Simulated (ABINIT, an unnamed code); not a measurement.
# NaHO (R3m): G0W0 with ABINIT, start to end, part 2 of 3

Wanted: ground state, empty states, screening and self-energy for NaHO (R3m).

ABINIT 10.8.3.22 (patched build); LDA and many-body steps on it, plane waves. Known limits of the many-body steps: not at the basis limit; coarse k mesh.

So far. Step 2 (Ground state): The gap is direct, at Γ.

### 3. Bands along the symmetry lines

Level of this step: DFT, LDA, plane waves, norm-conserving pseudopotentials (ABINIT).

Levels along a band path, at the cheap level, show where the edges lie and whether the meshes to come will hold them.

Input file run.abi:

```
acell 3*1.0 Angstrom
rprim 
  1.905653384186 1.100229494321 2.540512334809
  -1.905653384186 1.100229494321 2.540512334809
  -0.000000000000 -2.200458988704 2.540512334782
ntypat 3
znucl 11 1 8
natom 3
typat 1 2 3
xred 
  0.014030000000 0.014030000000 0.014030000000
  0.613306000000 0.613306000000 0.613306000000
  0.485869000000 0.485869000000 0.485869000000
pp_dirpath "pseudos"
pseudos "Na.upf, H.upf, O.upf"
ecut 38
iscf -2
irdden 1
kptopt 0
nkpt 59
kpt 
  0.00000000 0.00000000 0.00000000
  0.06250000 0.06250000 0.06250000
  0.12500000 0.12500000 0.12500000
  0.18750000 0.18750000 0.18750000
  0.25000000 0.25000000 0.25000000
  0.31250000 0.31250000 0.31250000
  0.37500000 0.37500000 0.37500000
  0.43750000 0.43750000 0.43750000
  0.50000000 0.50000000 0.50000000
  0.52603725 0.47396275 0.50000000
  0.55207450 0.44792550 0.50000000
  0.57811176 0.42188824 0.50000000
  0.60414901 0.39585099 0.50000000
  0.63018626 0.36981374 0.50000000
  0.65622351 0.34377649 0.50000000
  0.68226077 0.31773923 0.50000000
  0.70829802 0.29170198 0.50000000
  0.50000000 -0.29170198 0.29170198
  0.50000000 -0.25523923 0.25523923
  0.50000000 -0.21877649 0.21877649
  0.50000000 -0.18231374 0.18231374
  0.50000000 -0.14585099 0.14585099
  0.50000000 -0.10938824 0.10938824
  0.50000000 -0.07292550 0.07292550
  0.50000000 -0.03646275 0.03646275
  0.50000000 0.00000000 0.00000000
  0.43750000 0.00000000 0.00000000
  0.37500000 0.00000000 0.00000000
  0.31250000 0.00000000 0.00000000
  0.25000000 0.00000000 0.00000000
  0.18750000 0.00000000 0.00000000
  0.12500000 0.00000000 0.00000000
  0.06250000 0.00000000 0.00000000
  0.00000000 0.00000000 0.00000000
  0.04948137 -0.04948137 0.00000000
  0.09896275 -0.09896275 0.00000000
  0.14844412 -0.14844412 0.00000000
  0.19792550 -0.19792550 0.00000000
  0.24740687 -0.24740687 0.00000000
  0.29688824 -0.29688824 0.00000000
  0.34636962 -0.34636962 0.00000000
  0.39585099 -0.39585099 -0.00000000
  0.60414901 0.00000000 0.39585099
  0.59113038 0.00000000 0.40886962
  0.57811176 0.00000000 0.42188824
  0.56509313 0.00000000 0.43490687
  0.55207450 0.00000000 0.44792550
  0.53905588 0.00000000 0.46094412
  0.52603725 0.00000000 0.47396275
  0.51301863 0.00000000 0.48698137
  0.50000000 0.00000000 0.50000000
  0.43750000 0.00000000 0.43750000
  0.37500000 0.00000000 0.37500000
  0.31250000 0.00000000 0.31250000
  0.25000000 0.00000000 0.25000000
  0.18750000 0.00000000 0.18750000
  0.12500000 0.00000000 0.12500000
  0.06250000 0.00000000 0.06250000
  0.00000000 0.00000000 0.00000000
istwfk *1
nband 15
nbdbuf 2
tolwfr 1e-08
nstep 40
prtwf 0
prtvol 0
indata_prefix "in"
outdata_prefix "out"
tmpdata_prefix "tmp"
```

Launch:

```sh
$ abinit run.abi > log
```

Numbers of over 12 decimals in the logs are rounded to 6 here.

What it wrote:

```text
.Version 10.8.3.22 of ABINIT. v10.8.2 released Aug 2026.

 Symmetries : space group R3 m (#160); Bravais hR (rhombohedral)
[... echo of the input left out ...]
== DATASET  1 ==================================================================
-   mpi_nproc: 1, omp_nthreads: -1 (-1 if OMP is not activated)

--- !DatasetInfo
iteration_state: {dtset: 1, }
dimensions: {natom: 3, nkpt: 59, mband: 15, nsppol: 1, nspinor: 1, nspden: 1, mpw: 2432, }
cutoff_energies: {ecut:  38.0, pawecutdg:  -1.0, }
electrons: {nelect:   1.60000000E+01, charge:   0.00000000E+00, occopt:   1.00000000E+00, tsmear:   1.00000000E-02, }

 Real(R)+Recip(G) space primitive vectors, cartesian coordinates (Bohr,Bohr^-1):
 R(1)=  3.6011630  2.0791324  4.8008725  G(1)=  0.1388440  0.0801616  0.0694318
 R(2)= -3.6011630  2.0791324  4.8008725  G(2)= -0.1388440  0.0801616  0.0694318
 R(3)=  0.0000000 -4.1582648  4.8008725  G(3)=  0.0000000 -0.1603233  0.0694318
 Unit cell volume ucvol=  2.1567329E+02 bohr^3
 Angles (23,13,12)=  6.90815328E+01  6.90815328E+01  6.90815328E+01 degrees

 getcut: wavevector=  0.0000  0.0000  0.0000  ngfft=  36  36  36
         ecut(hartree)=     38.000   => boxcut(ratio)=   2.04363

--- Pseudopotential description ------------------------------------------------
- Na Generated using ONCVPSP code by D. R. Hamann
- 11.00000   9.00000  180309                  znucl, zion, pspdat
12 -1012 1 -1 1968                            pspcod,pspxc,lmax,lloc,mmax
     nproj     2     2     0
  pspatm : epsatm=    9.37365322
         --- l  ekb(1:nproj) -->
             0    2.664741   -0.674314
             1   -6.796556   -2.419774
 pspatm: atomic psp has been read  and splines computed

- H Generated using ONCVPSP code by D. R. Hamann
-  1.00000   1.00000  180309                  znucl, zion, pspdat
12 -1012 1 -1 1180                            pspcod,pspxc,lmax,lloc,mmax
     nproj     2     1     0
  pspatm : epsatm=    0.35439867
         --- l  ekb(1:nproj) -->
             0   -1.665338   -0.519510
             1   -0.275071
 pspatm: atomic psp has been read  and splines computed

- O Generated using ONCVPSP code by D. R. Hamann
-  8.00000   6.00000  201201                  znucl, zion, pspdat
12 -1012 2 -1 926                             pspcod,pspxc,lmax,lloc,mmax
     nproj     2     2     1
  pspatm : epsatm=    6.27558587
         --- l  ekb(1:nproj) -->
[...]
2   -1.033686
 pspatm: atomic psp has been read  and splines computed

--------------------------------------------------------------------------------

================================================================================
 prteigrs : about to open file out_EIG
 Non-SCF case, kpt    1 (  0.00000  0.00000  0.00000), residuals and eigenvalues=
  3.09E-09  4.49E-09  6.53E-09  1.60E-09  7.65E-09  6.53E-09  2.83E-09  5.31E-09
[...]
6.99E-09  2.74E-09  1.19E-09  3.90E-09  2.72E-09  3.04E-09  2.00E-08
[...]
Non-SCF case, kpt   58 (  0.06250  0.00000  0.06250), residuals and eigenvalues=
[...]
Non-SCF case, kpt   59 (  0.00000  0.00000  0.00000), residuals and eigenvalues=
[...]
-1.8105E+00 -7.9962E-01 -7.9962E-01 -7.9887E-01 -6.4460E-01 -1.4598E-01
 -2.5807E-02 -2.5807E-02  8.7194E-02  4.4655E-01  4.4655E-01  4.5892E-01
[...]
--- !ResultsGS
iteration_state: {dtset: 1, }
comment   : Summary of ground state results
lattice_vectors:
- [  3.6011630,   2.0791324,   4.8008725, ]
- [ -3.6011630,   2.0791324,   4.8008725, ]
- [ -0.0000000,  -4.1582648,   4.8008725, ]
lattice_lengths: [   6.35134,    6.35134,    6.35134, ]
lattice_angles: [ 69.082,  69.082,  69.082, ] # degrees, (23, 13, 12)
lattice_volume:   2.1567329E+02
convergence: {deltae:  0.000E+00, res2:  0.000E+00, residm:  9.995E-09, diffor:  0.000E+00, }
etotal    :  -6.27573948E+01
entropy   :   0.00000000E+00
fermie    :  -2.58065891E-02
cartesian_stress_tensor: null
pressure_GPa: null
xred      :
- [  1.4030E-02,   1.4030E-02,   1.4030E-02, Na]
- [  6.1331E-01,   6.1331E-01,   6.1331E-01,  H]
- [  4.8587E-01,   4.8587E-01,   4.8587E-01,  O]
cartesian_forces: null
force_length_stats: {min: null, max: null, mean: null, }

 Integrated electronic density in atomic spheres:
 ------------------------------------------------
 Atom  Sphere_radius  Integrated_density
[...]
================================================================================

 ----iterations are completed or convergence reached----

 Mean square residual over all n,k,spin=   40.089E-10; max=  99.948E-10
 reduced coordinates (array xred) for    3 atoms
[...]
0.613306000000      0.613306000000      0.613306000000
       0.485869000000      0.485869000000      0.485869000000

 cartesian coordinates (angstrom) at end:
    1     -0.000000    -8.7e-13     0.106930
    2     -0.000000    -3.803e-11     4.674334
    3      0.000000    -3.012e-11     3.703069
 length scales=  1.889726125908  1.889726125908  1.889726125908 bohr
              =  1.000000000000  1.000000000000  1.000000000000 angstroms
 prteigrs : about to open file out_EIG
 Eigenvalues (hartree) for nkpt=  59  k points:
 kpt#   1, nband= 15, wtk=  1.00000, kpt=  0.0000  0.0000  0.0000 (reduced coord)
[...]
kpt#   2, nband= 15, wtk=  1.00000, kpt=  0.0625  0.0625  0.0625 (reduced coord)
[...]
kpt#   3, nband= 15, wtk=  1.00000, kpt=  0.1250  0.1250  0.1250 (reduced coord)
[...]
kpt#  58, nband= 15, wtk=  1.00000, kpt=  0.0625  0.0000  0.0625 (reduced coord)
  -1.81050   -0.79974   -0.79967   -0.79896   -0.64390   -0.14807   -0.02891   -0.02704
   0.09484    0.42754    0.44791    0.46854    0.59884    0.62853    0.64019
 kpt#  59, nband= 15, wtk=  1.00000, kpt=  0.0000  0.0000  0.0000 (reduced coord)
  -1.81051   -0.79962   -0.79962   -0.79887   -0.64460   -0.14598   -0.02581   -0.02581
   0.08719    0.44655    0.44655    0.45892    0.59542    0.63627    0.63627

== END DATASET(S) ==============================================================
================================================================================

 -outvars: echo values of variables after computation  --------
            nband          15
             nkpt          59
          spgroup         160
 [... the other variables as echoed above ...]

 Calculation completed.
```

Hardware: 1 MPI rank of Arm Neoverse N1, shared host.

Numbers from this step:

```yaml
gap: 3.075 eV
k_of_the_valence_top: 0, 0, 0
k_of_the_conduction_bottom: 0, 0, 0
least_direct_gap: 3.075 eV
```

The gap is 3.075 eV, as in the run before at this level.

Electronic bands along the path, in eV, zero at the top of the highest filled band; v1 is the highest filled band, c1 the lowest empty one:

| point | v4 | v3 | v2 | v1 | c1 | c2 | c3 | c4 |
| --- | --- | --- | --- | --- | --- | --- | --- | --- |
| Γ | -16.84 | -3.27 | 0.00 | 0.00 | 3.07 | 12.85 | 12.85 | 13.19 |
| halfway | -16.58 | -4.30 | -0.28 | -0.28 | 5.31 | 10.03 | 13.48 | 13.48 |
| T | -16.31 | -5.07 | -0.53 | -0.53 | 7.00 | 9.61 | 12.93 | 12.93 |
| halfway | -16.34 | -4.91 | -0.71 | -0.58 | 7.50 | 9.64 | 11.59 | 13.01 |
| H2 | -16.40 | -4.54 | -0.91 | -0.77 | 8.13 | 9.94 | 10.30 | 12.34 |
| jump to H0 | -16.40 | -4.54 | -0.91 | -0.77 | 8.13 | 9.94 | 10.30 | 12.34 |
| halfway | -16.48 | -4.12 | -1.18 | -0.59 | 7.19 | 9.16 | 11.59 | 13.69 |
| L | -16.50 | -4.06 | -1.34 | -0.10 | 6.18 | 8.92 | 13.59 | 14.61 |
| halfway | -16.67 | -3.63 | -0.89 | -0.05 | 4.69 | 10.32 | 13.39 | 14.33 |
| Γ | -16.84 | -3.27 | 0.00 | 0.00 | 3.07 | 12.85 | 12.85 | 13.19 |
| halfway | -16.61 | -3.66 | -1.21 | -0.24 | 5.44 | 10.28 | 12.16 | 14.77 |
| S0 | -16.46 | -4.32 | -1.04 | -0.62 | 7.75 | 9.44 | 9.99 | 13.67 |
| jump to S2 | -16.46 | -4.32 | -1.04 | -0.62 | 7.75 | 9.44 | 9.99 | 13.67 |
| halfway | -16.46 | -4.41 | -0.85 | -0.66 | 7.88 | 8.96 | 10.01 | 13.59 |
| F | -16.46 | -4.44 | -0.77 | -0.68 | 7.90 | 8.79 | 10.01 | 13.63 |
| halfway | -16.62 | -3.94 | -0.57 | -0.41 | 5.40 | 9.87 | 13.28 | 13.28 |
| Γ | -16.84 | -3.27 | 0.00 | 0.00 | 3.07 | 12.85 | 12.85 | 13.19 |

The electronic bands as a text plot (rows in eV, shown from -8.0 to 9.1 only; labels by their first letter):

```
    8.7 |                    +++++                   +++++
    8.0 |             +++++                        ++++++
    7.3 |          +++     ++                     +      +
    6.6 |       +++          +++                 +        +
    5.9 |      +                +++            ++
    5.2 |    ++                    +          +            +
    4.5 |   +                       +++      +              ++
    3.7 |  +                           +   ++                 +
    3.0 |++                             +++                    ++
    2.3 |
    1.6 |
    0.9 |
    0.2 |***                   ***************                ***
   -0.5 |   *******************      ***   ** *****************
   -1.2 |               *************        ********
   -2.0 |
   -2.7 |
   -3.4 |***                        ***********             *****
   -4.1 |   ***          ***********           *************
   -4.8 |      **********
   -5.5 |
   -6.2 |
   -6.9 |
   -7.6 |
         Γ         T   H|H      L        Γ        S|S F         Γ
```

### 4. Empty states on the mesh, 4×4×4 mesh, 63 bands

The sums over transitions need many empty states on a uniform mesh; this step solves for them.

Input file run.abi:

```
acell 3*1.0 Angstrom
rprim 
  1.905653384186 1.100229494321 2.540512334809
  -1.905653384186 1.100229494321 2.540512334809
  -0.000000000000 -2.200458988704 2.540512334782
ntypat 3
znucl 11 1 8
natom 3
typat 1 2 3
xred 
  0.014030000000 0.014030000000 0.014030000000
  0.613306000000 0.613306000000 0.613306000000
  0.485869000000 0.485869000000 0.485869000000
pp_dirpath "pseudos"
pseudos "Na.upf, H.upf, O.upf"
ecut 38
ngkpt 4 4 4
nshiftk 1
shiftk 0 0 0
kptopt 1
chksymbreak 0
iscf -2
irdden 1
istwfk *1
nband 63
nbdbuf 4
tolwfr 1e-09
nstep 60
prtvol 0
indata_prefix "in"
outdata_prefix "out"
tmpdata_prefix "tmp"
```

Launch:

```sh
$ abinit run.abi > log
```

What it wrote:

```text
.Version 10.8.3.22 of ABINIT. v10.8.2 released Aug 2026.

 Symmetries : space group R3 m (#160); Bravais hR (rhombohedral)
[... echo of the input left out ...]
== DATASET  1 ==================================================================
-   mpi_nproc: 1, omp_nthreads: -1 (-1 if OMP is not activated)

--- !DatasetInfo
iteration_state: {dtset: 1, }
dimensions: {natom: 3, nkpt: 13, mband: 63, nsppol: 1, nspinor: 1, nspden: 1, mpw: 2428, }
cutoff_energies: {ecut:  38.0, pawecutdg:  -1.0, }
electrons: {nelect:   1.60000000E+01, charge:   0.00000000E+00, occopt:   1.00000000E+00, tsmear:   1.00000000E-02, }

 Real(R)+Recip(G) space primitive vectors, cartesian coordinates (Bohr,Bohr^-1):
 R(1)=  3.6011630  2.0791324  4.8008725  G(1)=  0.1388440  0.0801616  0.0694318
 R(2)= -3.6011630  2.0791324  4.8008725  G(2)= -0.1388440  0.0801616  0.0694318
 R(3)=  0.0000000 -4.1582648  4.8008725  G(3)=  0.0000000 -0.1603233  0.0694318
 Unit cell volume ucvol=  2.1567329E+02 bohr^3
 Angles (23,13,12)=  6.90815328E+01  6.90815328E+01  6.90815328E+01 degrees

 getcut: wavevector=  0.0000  0.0000  0.0000  ngfft=  36  36  36
         ecut(hartree)=     38.000   => boxcut(ratio)=   2.04363

--- Pseudopotential description ------------------------------------------------
- Na Generated using ONCVPSP code by D. R. Hamann
- 11.00000   9.00000  180309                  znucl, zion, pspdat
12 -1012 1 -1 1968                            pspcod,pspxc,lmax,lloc,mmax
     nproj     2     2     0
  pspatm : epsatm=    9.37365322
         --- l  ekb(1:nproj) -->
             0    2.664741   -0.674314
             1   -6.796556   -2.419774
 pspatm: atomic psp has been read  and splines computed

- H Generated using ONCVPSP code by D. R. Hamann
-  1.00000   1.00000  180309                  znucl, zion, pspdat
12 -1012 1 -1 1180                            pspcod,pspxc,lmax,lloc,mmax
     nproj     2     1     0
  pspatm : epsatm=    0.35439867
         --- l  ekb(1:nproj) -->
             0   -1.665338   -0.519510
             1   -0.275071
 pspatm: atomic psp has been read  and splines computed

- O Generated using ONCVPSP code by D. R. Hamann
-  8.00000   6.00000  201201                  znucl, zion, pspdat
12 -1012 2 -1 926                             pspcod,pspxc,lmax,lloc,mmax
     nproj     2     2     1
  pspatm : epsatm=    6.27558587
         --- l  ekb(1:nproj) -->
[...]
2   -1.033686
 pspatm: atomic psp has been read  and splines computed

--------------------------------------------------------------------------------

================================================================================
 prteigrs : about to open file out_EIG
 Non-SCF case, kpt    1 (  0.00000  0.00000  0.00000), residuals and eigenvalues=
  1.94E-10  6.42E-11  1.15E-10  1.57E-10  4.62E-11  1.64E-10  5.56E-11  1.81E-10
  3.75E-10  9.07E-11  4.87E-10  4.54E-10  1.98E-10  2.66E-10  7.98E-10  5.95E-11
  5.02E-10  8.38E-10  2.28E-10  5.96E-10  3.59E-10  5.88E-11  6.93E-11  2.51E-10
[...]
9.67E-10  2.35E-10  9.25E-10  3.88E-10  3.00E-10  6.23E-10  4.28E-08
 -1.8105E+00 -7.9962E-01 -7.9962E-01 -7.9887E-01 -6.4460E-01 -1.4598E-01
 -2.5807E-02 -2.5807E-02  8.7194E-02  4.4655E-01  4.4655E-01  4.5892E-01
  5.9542E-01  6.3627E-01  6.3627E-01  7.0792E-01  7.0792E-01  8.2733E-01
[...]
2.1720E+00  2.2067E+00  2.2249E+00  2.2878E+00  2.3159E+00  2.3717E+00
  2.3717E+00  2.5484E+00  2.6163E+00  2.6163E+00  2.6779E+00  2.6779E+00
[...]
prteigrs : prtvol=0 or 1, do not print more k-points.

--- !ResultsGS
iteration_state: {dtset: 1, }
comment   : Summary of ground state results
lattice_vectors:
- [  3.6011630,   2.0791324,   4.8008725, ]
- [ -3.6011630,   2.0791324,   4.8008725, ]
- [ -0.0000000,  -4.1582648,   4.8008725, ]
lattice_lengths: [   6.35134,    6.35134,    6.35134, ]
lattice_angles: [ 69.082,  69.082,  69.082, ] # degrees, (23, 13, 12)
lattice_volume:   2.1567329E+02
convergence: {deltae:  0.000E+00, res2:  0.000E+00, residm:  9.986E-10, diffor:  0.000E+00, }
etotal    :  -6.27573948E+01
entropy   :   0.00000000E+00
fermie    :  -2.58065891E-02
cartesian_stress_tensor: null
pressure_GPa: null
xred      :
- [  1.4030E-02,   1.4030E-02,   1.4030E-02, Na]
- [  6.1331E-01,   6.1331E-01,   6.1331E-01,  H]
- [  4.8587E-01,   4.8587E-01,   4.8587E-01,  O]
cartesian_forces: null
force_length_stats: {min: null, max: null, mean: null, }

 Integrated electronic density in atomic spheres:
 ------------------------------------------------
 Atom  Sphere_radius  Integrated_density
[...]
================================================================================

 ----iterations are completed or convergence reached----

 Mean square residual over all n,k,spin=   35.129E-11; max=  99.862E-11
 reduced coordinates (array xred) for    3 atoms
[...]
0.613306000000      0.613306000000      0.613306000000
       0.485869000000      0.485869000000      0.485869000000

 cartesian coordinates (angstrom) at end:
    1     -0.000000    -8.7e-13     0.106930
    2     -0.000000    -3.803e-11     4.674334
    3      0.000000    -3.012e-11     3.703069
 length scales=  1.889726125908  1.889726125908  1.889726125908 bohr
              =  1.000000000000  1.000000000000  1.000000000000 angstroms
 prteigrs : about to open file out_EIG
 Eigenvalues (hartree) for nkpt=  13  k points:
 kpt#   1, nband= 63, wtk=  0.01563, kpt=  0.0000  0.0000  0.0000 (reduced coord)
[...]
2.02891    2.06750    2.12065    2.12491    2.12491    2.15888    2.15888    2.17199
   2.17199    2.20666    2.22491    2.28781    2.31586    2.37171    2.37171    2.54843
   2.61626    2.61626    2.67791    2.67791    2.71611    2.71611    2.78936
 prteigrs : prtvol=0 or 1, do not print more k-points.

== END DATASET(S) ==============================================================
================================================================================

 -outvars: echo values of variables after computation  --------
            nband          63
             nkpt          13
          spgroup         160
 [... the other variables as echoed above ...]

 Calculation completed.
```

Numbers from this step:

- gap: 3.075 eV
- k of the valence top: 0, 0, 0
- k of the conduction bottom: 0, 0, 0
- least direct gap: 3.075 eV
- k points computed: 13
- lowest point of the top converged band, above the valence top: 72.7023 eV

On this mesh the gap is 3.075 eV.

[end of part 2 of 3]

[Paths, hosts, dates, memory and timing lines, banners, echoed tables and standing remarks are left out of the program output.]

[Logs are printed without paths, hosts, clocks, repeated set-up lines and the standing remarks that a program may print on its own settings, such as how far it seeks lower states.]

[Runs of the session that timed out or met a known fault of the program may be left out.]

[Hosts, paths, dates, database ids (printed as entryN), source tags and the programs' standing remarks are cut or masked in the printed files.]

[G0W0 gaps are taken among the corrected bands and points alone; a level outside them can change the order at an edge.]

[Where the unnamed code stands beside ABINIT at settings called matched, ABINIT's density can come from a denser mesh and the files from another edition; pairs whose starting gaps differed by over 0.03 eV were left out, so agreement reads better than it is.]
